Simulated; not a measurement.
# Collinear magnetic orders of VSb2

Does VSb2 prefer parallel or opposed moments?

Program: an electronic-structure code. Level of theory: PBEsol; plane-wave spin-polarised DFT, collinear, default PAW files, self-consistent single point. Results are calculated unless marked as measured.

## Step 1: Set-up

The structure is tetragonal, space group I4/mcm (No. 140). The conventional cell has a = 6.554 Å, b = 6.554 Å, c = 5.637 Å, α = 90.00°, β = 90.00°, γ = 90.00°. Nearest to V lie 2 V at 2.82 Å and 8 Sb at 2.85 Å. Nearest to Sb lie 4 V at 2.85 Å and 1 Sb at 2.89 Å. Farther neighbours are not listed.

## Step 2: Start 1: ferro ++

The first start has every moment pointing the same way.

input.yaml reads:

```yaml
crystal:
  lattice:
    - [-3.2769, 3.2769, 2.8183]
    - [3.2769, -3.2769, 2.8183]
    - [3.2769, 3.2769, -2.8183]
  atoms:
    - { symbol: V, position: [0.25, 0.25, 0.0], spin: 1.5 }
    - { symbol: V, position: [0.75, 0.75, 0.0], spin: 1.5 }
    - { symbol: Sb, position: [0.65568, 0.15568, 0.81136] }
    - { symbol: Sb, position: [0.15568, 0.34432, 0.5] }
    - { symbol: Sb, position: [0.34432, 0.84432, 0.18864] }
    - { symbol: Sb, position: [0.84432, 0.65568, 0.5] }
magnetization:
  spin_polarized: true
kpoints:
  mp_grid: { grid: [10, 10, 10] }
hamiltonian:
  xc: pbesol
scf:
  occupations: { method: fermi_dirac, width: 0.1 }
  lower_state_search: "off"
checkpoint:
  write: ground.run
  compress: false
  write_wavefunctions: false
  write_every: 100000
```

The run is started by

```
> dft run input.yaml --threads 4 --pin off --max-ram 8192MiB --backend cpu --events-out ev --progress --plain --runs-dir out
```

Numbers of over 12 decimals in the logs are rounded to 6 here.

The log of the run:

```text
Engine: dft, x86_64-unknown-linux-gnu
Pseudopotentials: kind: paw
Pseudopotential: V, paw, valence charge 13, recommended cutoff 420 eV (normal), V.paw
Pseudopotential: Sb, paw, valence charge 15, recommended cutoff 420 eV (normal), Sb.paw
Functional definition: PBEsol
  exchange = pbesol_x
  correlation = pbesol_c
Crystal: 6 atoms, lattice volume = 121.052 Å³
Basis set: ecut = 420 eV, 2345 PW (Γ)
Bands: 54, of which v1, the nominal top of the filled ones, is band 43 counted from 1 (42 counted from 0)
Symmetry: 16 space group operations
Space group: I4/mcm (ITA 140), of the structure as read, at distance tolerance 4.9e-5 Å
Magnetic group: BNS 140.541 (UNI 1201), of the structure as read, at distance tolerance 4.9e-5 Å
k-points: 102 of 1000
Non-local potential: V, projectors of the file, l = 0: 3, l = 1: 2, l = 2: 3, l = 3: 1
Non-local potential: Sb, projectors of the file, l = 0: 2, l = 1: 2, l = 2: 2, l = 3: 2
PAW form: soft (Blöchl's): semilocal exchange-correlation on the pseudo side does not see the compensation charge
PAW frozen core: V, regenerated for the run's functional, and the local potential with it (the file was generated under x = pbe(κ = 0.804, μ = 0.219515), c = pbe(β = 0.066725))
PAW frozen core: Sb, regenerated for the run's functional, and the local potential with it (the file was generated under x = pbe(κ = 0.804, μ = 0.219515), c = pbe(β = 0.066725))
PAW one-centre angular grid: V, 590 points (default); XC on 64 Gauss nodes
PAW one-centre angular grid: Sb, 590 points (default); XC on 64 Gauss nodes
Initial density: superposition of atomic densities (chi_scale 0.1, normalization cell)
Starting moments: Σ|m| = 3 μB on 2 of 6 sites
Initial wavefunctions: pseudopotential atomic-orbital guess
Functional: x = pbesol(κ = 0.804, μ = 0.123457), c = pbesol(β = 0.046)
SCF iter   1: F=—  HF=-31405.380397 eV  |F-HF|=—  |Δ(HF+E_count)|=         —  Δρ=4.44e-2 (↑2.73e-2 ↓4.44e-2)  dr2=1.56e1  dr2_m=2.05e-1  M=2.280 μB ∫|m|=2.781 μB  β_m=0.30  ethr=3.10e-3  ⟨swp⟩=6.9  Hψ=40815  notcnv=0  defer=1
preconditioner: auto → Kerker (q_TF=auto, 2.577 Å⁻¹)  [metal: Δε(μ)=0.013 eV  Ē_g=19.827 eV  σ=0.100 eV  W_gap=0.03  n_scr=34 (ndim 8)  ℏωp=28.2 eV  f_vac=0.000  D(μ)=5.47/eV (n_scr^D=46)]
spin=Collinear: Kerker preconditioning applied to the charge; magnetization (m = ρ↑ − ρ↓) channel mixes plain (no charge-response kernel on spin).
SCF iter   2: F=—  HF=-31404.223874 eV  |F-HF|=—  |Δ(HF+E_count)|=    1.16e0  Δρ=3.39e-2 (↑3.39e-2 ↓1.86e-2)  dr2=1.96e0  dr2_m=5.24e-1  M=1.745 μB ∫|m|=2.156 μB  β_m=0.30  ethr=3.10e-3  ⟨swp⟩=2.9  Hψ=16724  notcnv=0  defer=101
SCF iter   3: F=—  HF=-31403.969945 eV  |F-HF|=—  |Δ(HF+E_count)|=   2.54e-1  Δρ=2.09e-2 (↑2.09e-2 ↓1.76e-2)  dr2=1.46e0  dr2_m=2.79e-1  M=1.689 μB ∫|m|=2.114 μB  β_m=0.30  ethr=2.28e-3  ⟨swp⟩=2.1  Hψ=13275  notcnv=0  defer=94
SCF iter   4: F=—  HF=-31403.627204 eV  |F-HF|=—  |Δ(HF+E_count)|=   3.43e-1  Δρ=1.42e-2 (↑1.20e-2 ↓1.42e-2)  dr2=2.50e-2  dr2_m=1.83e-1  M=1.563 μB ∫|m|=1.990 μB  β_m=0.30  ethr=1.70e-3  ⟨swp⟩=2.5  Hψ=21939  notcnv=0  defer=92
SCF iter   5: F=—  HF=-31403.634410 eV  |F-HF|=—  |Δ(HF+E_count)|=   7.21e-3  Δρ=1.29e-2 (↑1.29e-2 ↓1.04e-2)  dr2=3.14e-2  dr2_m=1.47e-1  M=1.449 μB ∫|m|=1.856 μB  β_m=0.30  ethr=2.90e-5  ⟨swp⟩=2.4  Hψ=23853  notcnv=0  defer=27
SCF iter   6: F=—  HF=-31403.644224 eV  |F-HF|=—  |Δ(HF+E_count)|=   9.81e-3  Δρ=9.99e-3 (↑8.82e-3 ↓9.99e-3)  dr2=3.87e-3  dr2_m=9.76e-2  M=1.381 μB ∫|m|=1.776 μB  β_m=0.30  ethr=2.90e-5  ⟨swp⟩=2.0  Hψ=18149  notcnv=0  defer=27
SCF iter   7: F=—  HF=-31403.656475 eV  |F-HF|=—  |Δ(HF+E_count)|=   1.23e-2  Δρ=8.50e-3 (↑8.50e-3 ↓8.07e-3)  dr2=6.58e-4  dr2_m=7.61e-2  M=1.300 μB ∫|m|=1.678 μB  β_m=0.30  ethr=4.50e-6  ⟨swp⟩=2.5  Hψ=20050  notcnv=0  defer=27
SCF iter   8: F=—  HF=-31403.666200 eV  |F-HF|=—  |Δ(HF+E_count)|=   9.73e-3  Δρ=7.17e-3 (↑7.13e-3 ↓7.17e-3)  dr2=1.59e-4  dr2_m=5.66e-2  M=1.236 μB ∫|m|=1.596 μB  β_m=0.30  ethr=7.65e-7  ⟨swp⟩=2.0  Hψ=19243  notcnv=0  defer=27
SCF iter   9: F=—  HF=-31403.673757 eV  |F-HF|=—  |Δ(HF+E_count)|=   7.56e-3  Δρ=6.37e-3 (↑6.14e-3 ↓6.37e-3)  dr2=7.66e-5  dr2_m=4.34e-2  M=1.175 μB ∫|m|=1.519 μB  β_m=0.30  ethr=1.85e-7  ⟨swp⟩=2.1  Hψ=20352  notcnv=0  defer=27
SCF iter  10: F=—  HF=-31403.679791 eV  |F-HF|=—  |Δ(HF+E_count)|=   6.03e-3  Δρ=5.83e-3 (↑5.83e-3 ↓5.43e-3)  dr2=3.08e-4  dr2_m=3.52e-2  M=1.115 μB ∫|m|=1.443 μB  β_m=0.30  ethr=8.91e-8  ⟨swp⟩=2.3  Hψ=18533  notcnv=0  defer=27
[...]
spin-set hold released at iteration 11 (site moments contracting): the magnetisation degrees of freedom join the quasi-Newton model from the next iteration; the mixer history was flushed
[...]
SCF iter  16: F=—  HF=-31403.717624 eV  |F-HF|=—  |Δ(HF+E_count)|=   3.05e-3  Δρ=3.65e-4 (↑3.65e-4 ↓2.24e-4)  dr2=9.91e-5  dr2_m=7.67e-5  M=0.089 μB ∫|m|=0.105 μB  β_m=0.93  ethr=8.91e-8  ⟨swp⟩=3.0  Hψ=24079  notcnv=0  defer=14
SCF iter  17: F=—  HF=-31403.717881 eV  |F-HF|=—  |Δ(HF+E_count)|=   2.57e-4  Δρ=1.42e-4 (↑6.52e-5 ↓1.42e-4)  dr2=5.63e-5  dr2_m=4.76e-6  M=-0.020 μB ∫|m|=0.027 μB  β_m=0.94  ethr=8.91e-8  ⟨swp⟩=2.9  Hψ=21997  notcnv=0  defer=13
SCF iter  18: F=—  HF=-31403.717886 eV  |F-HF|=—  |Δ(HF+E_count)|=   5.16e-6  Δρ=4.65e-5 (↑4.65e-5 ↓2.17e-5)  dr2=1.26e-6  dr2_m=7.79e-7  M=-0.012 μB ∫|m|=0.016 μB  β_m=0.94  ethr=6.54e-8  ⟨swp⟩=1.8  Hψ=12165  notcnv=0  defer=13
SCF iter  19: F=—  HF=-31403.717888 eV  |F-HF|=—  |Δ(HF+E_count)|=   2.33e-6  Δρ=1.13e-5 (↑1.13e-5 ↓1.12e-5)  dr2=3.15e-8  dr2_m=1.12e-7  M=-0.004 μB ∫|m|=0.005 μB  β_m=0.97  ethr=1.16e-10  ⟨swp⟩=2.0  Hψ=37289  notcnv=0
SCF iter  20: F=—  HF=-31403.717889 eV  |F-HF|=—  |Δ(HF+E_count)|=   3.29e-7  Δρ=5.08e-6 (↑3.75e-6 ↓5.08e-6)  dr2=1.20e-7  dr2_m=2.24e-9  M=-0.000 μB ∫|m|=0.000 μB  β_m=0.98  ethr=3.67e-11  ⟨swp⟩=3.7  Hψ=27172  notcnv=0
iter 21 did not close the SCF: its close was put off for a magnetic moment that had not settled (scf_convergence_deferred on its scf_iter line)
SCF iter  21: F=-31403.717889 eV  HF=-31403.717889 eV  |F-HF|=9.35e-10  |Δ(HF+E_count)|=   1.74e-8  Δρ=1.96e-6 (↑1.11e-6 ↓1.96e-6)  dr2=2.77e-9  dr2_m=2.37e-9  M=0.001 μB ∫|m|=0.001 μB  β_m=0.99  ethr=3.67e-11  ⟨swp⟩=1.0  Hψ=32118  notcnv=0
iter 22 did not close the SCF: its close was put off for a magnetic moment that had not settled (scf_convergence_deferred on its scf_iter line)
SCF iter  22: F=-31403.717889 eV  HF=-31403.717889 eV  |F-HF|=2.27e-9  |Δ(HF+E_count)|=   1.06e-8  Δρ=8.49e-7 (↑4.93e-7 ↓8.49e-7)  dr2=2.49e-9  dr2_m=1.08e-10  M=0.000 μB ∫|m|=0.000 μB  β_m=1.00  ethr=3.22e-12  ⟨swp⟩=1.0  Hψ=33199  notcnv=0
SCF iter  23: F=-31403.717889 eV  HF=-31403.717889 eV  |F-HF|=6.91e-11  |Δ(HF+E_count)|=  2.66e-10  Δρ=1.22e-7 (↑9.80e-8 ↓1.22e-7)  dr2=7.51e-11  dr2_m=1.53e-12  M=0.000 μB ∫|m|=0.000 μB  ethr=2.90e-12  ⟨swp⟩=1.0  Hψ=26777  notcnv=0
WARN: the starting moments were not kept: the SCF closed with an absolute magnetisation of 1.1e-5 μB, where they sum to 3 μB in size (2 sites). That is at most 0.1 of that sum. Measured as dr2_m measures the in/out step, that magnetisation stands 3.3e-11 eV from none, at or under the dr2_threshold of 1.0e-7 eV: it is no larger than a step whose dr2_m would equal this threshold. The system may hold no moment; this SCF [...]
SCF 1 converged in 23 iterations: F = -31403.717889 eV  dr2 = 7.51e-11
  greatest PAW one-centre occupation: 0.999 electrons in one spin orbital (limit 2), on the V atom at site 1 (counted from 0), in its partial waves of l = 0
SCF converged after 23 iterations
Magnetization: 0.0000 μB (43.0000 up, 43.0000 down)
Absolute magnetization: 0.0000 μB (∫|ρ↑−ρ↓|, with the PAW one-centre terms)
Spin contamination: 0.0000 ħ² per cell (⟨S²⟩ above its minimum at these occupations)
Per-site moments (μB) at R_I (Å): [(4.4207484917362585e-6, 1.162549), (4.420748491566982e-6, 1.162549), (-8.819549753614615e-8, 1.175370), (-8.819549760854594e-8, 1.175370), (-8.819549762925563e-8, 1.175370), (-8.819549775561413e-8, 1.175370)]
Free energy (F): -31403.717889 eV
Harris-Foulkes:  -31403.717889 eV  (|F-HF|=6.91e-11)
Internal energy: -31403.546785 eV  (E = F + TS)
E sigma→0 (E₀):  -31403.632337 eV
Entropy (-TS):   -0.171104 eV (-28.517 meV/atom)
Fermi energy:    14.579673 eV
--- Per-component energies (eV) ---
  E_band       = -766.297342
  E_kinetic    = 1508.075968
  E_local      = -7326.658681  (includes V_loc(G=0)·N_el)
  E_nonlocal   = 1376.526611
  E_hartree    = 3389.883970
  E_xc         = -811.627104
  E_vxc        = -720.034470  (∫ρ·V_xc dr)
  E_paw        = -20179.095941  (= ΣΔE_a)
  E_vpaw       = -2383.974929  (= ΣTr[D̂ρ^β])
  E_aug_tail   = 0.000517  (compensation charges beyond the density's cutoff)
  E_ewald      = -9362.278911
  E_core_change = 1.626786  (= ΣΔE_core)
  E_smearing   = -0.171104  (= −TS)
  E_closure    = -0.000000  (closes the sum)
  Σ components = -31403.717889   (vs F -31403.717889, Δ=0.00e0)
```

The job ended after 31 s (4 threads of Intel Xeon at 2.60GHz (Ice Lake), shared host; peak memory 1.2 GiB; 1.9 min of CPU time).

The site moment vanishes on all atoms.

The run ends non-magnetic by the rule used here (no moment over 0.15 μB; the largest is 0.000).

## Step 3: Order 2, typed as antiferro +−

Opposed moments come next; the k mesh has the same density, so that energies compare.

Edit input.yaml of step 2 so:

```diff
@@ -7,3 +7,3 @@
     - { symbol: V, position: [0.25, 0.25, 0.0], spin: 1.5 }
-    - { symbol: V, position: [0.75, 0.75, 0.0], spin: 1.5 }
+    - { symbol: V, position: [0.75, 0.75, 0.0], spin: -1.5 }
     - { symbol: Sb, position: [0.65568, 0.15568, 0.81136] }
```

The log of the run:

```text
[...]
Crystal: 6 atoms, lattice volume = 121.052 Å³
Basis set: ecut = 420 eV, 2345 PW (Γ)
Bands: 54, of which v1, the nominal top of the filled ones, is band 43 counted from 1 (42 counted from 0)
Symmetry: 8 space group operations
[...]
k-points: 102 of 1000 (time reversal used)
[...]
Starting moments: Σ|m| = 3 μB on 2 of 6 sites
Starting magnetic order: antiferromagnet; an inversion exchanges its spin sublattices: spin-degenerate at every k-point
[...]
SCF iter   1: F=—  HF=-31405.363977 eV  |F-HF|=—  |Δ(HF+E_count)|=         —  Δρ=3.67e-2 (↑3.67e-2 ↓3.67e-2)  dr2=1.50e1  dr2_m=2.25e-1  M=0.000 μB ∫|m|=2.652 μB  β_m=0.30  ethr=3.10e-3  ⟨swp⟩=7.0  Hψ=41381  notcnv=0  defer=6
[...]
SCF iter  25: F=-31403.717889 eV  HF=-31403.717889 eV  |F-HF|=3.64e-11  |Δ(HF+E_count)|=  3.27e-11  Δρ=2.34e-7 (↑2.34e-7 ↓1.06e-7)  dr2=4.96e-11  dr2_m=2.79e-11  M=0.000 μB ∫|m|=0.000 μB  ethr=1.92e-12  ⟨swp⟩=1.0  Hψ=24699  notcnv=0
[...]
SCF 1 converged in 25 iterations: F = -31403.717889 eV  dr2 = 4.96e-11
[...]
SCF converged after 25 iterations
Magnetization: 0.0001 μB (43.0000 up, 43.0000 down)
Absolute magnetization: 0.0001 μB (∫|ρ↑−ρ↓|, with the PAW one-centre terms)
[...]
Per-site moments (μB) at R_I (Å): [(3.087647222389834e-5, 1.162549), (4.053977686508207e-5, 1.162549), (-1.4529723130787338e-6, 1.175370), (-1.4529723133091697e-6, 1.175370), (-1.4529723131205128e-6, 1.175370), (-1.4529723133675212e-6, 1.175370)]
Free energy (F): -31403.717889 eV
[...]
Internal energy: -31403.546785 eV  (E = F + TS)
E sigma→0 (E₀):  -31403.632337 eV
Entropy (-TS):   -0.171104 eV (-28.517 meV/atom)
Fermi energy:    14.579676 eV
[...]
```

Elapsed: 55 s, on 4 threads; peak memory 1.2 GiB; 3.6 min of CPU time.

The site moment vanishes on all atoms.

The run ends non-magnetic by the rule used here (no moment over 0.15 μB; the largest is 0.000).

## Step 4: Summary of results

```json
{"lowest state found": "non-magnetic", "starts that kept a moment": "0 of 2"}
```

What this shows: None of the 2 starts keeps a moment, so these runs find no magnetism at this level; orders in larger cells may still exist. The runs' energies spread over under 0.001 meV an atom.

**Limits.** Only free energies at a smearing of 0.1 eV are compared; with states at the Fermi level the differences shift at zero width. Only 1 distinct end states were reached, which is no proof of the ground state: further patterns and wavevectors are not in the ranking. The cell is a database entry; whether it is the phase that this substance takes at low temperature was not checked, so the results belong to this structure alone. The program's own search for lower states was off in the run that this rests on.

[Logs and program files are shortened in this print: banners, set-up blocks, solver, clock and traceback lines can be left out without a mark of their own.]

[Logs are printed without paths, hosts, clocks, repeated set-up lines and the standing remarks that a program may print on its own settings, such as how far it seeks lower states.]

[Hosts, paths, dates, database ids (printed as entryN), source tags and the programs' standing remarks are cut or masked in the printed files.]

[Where a cell is said to come from a database of computed structures, the database is the Materials Project.]
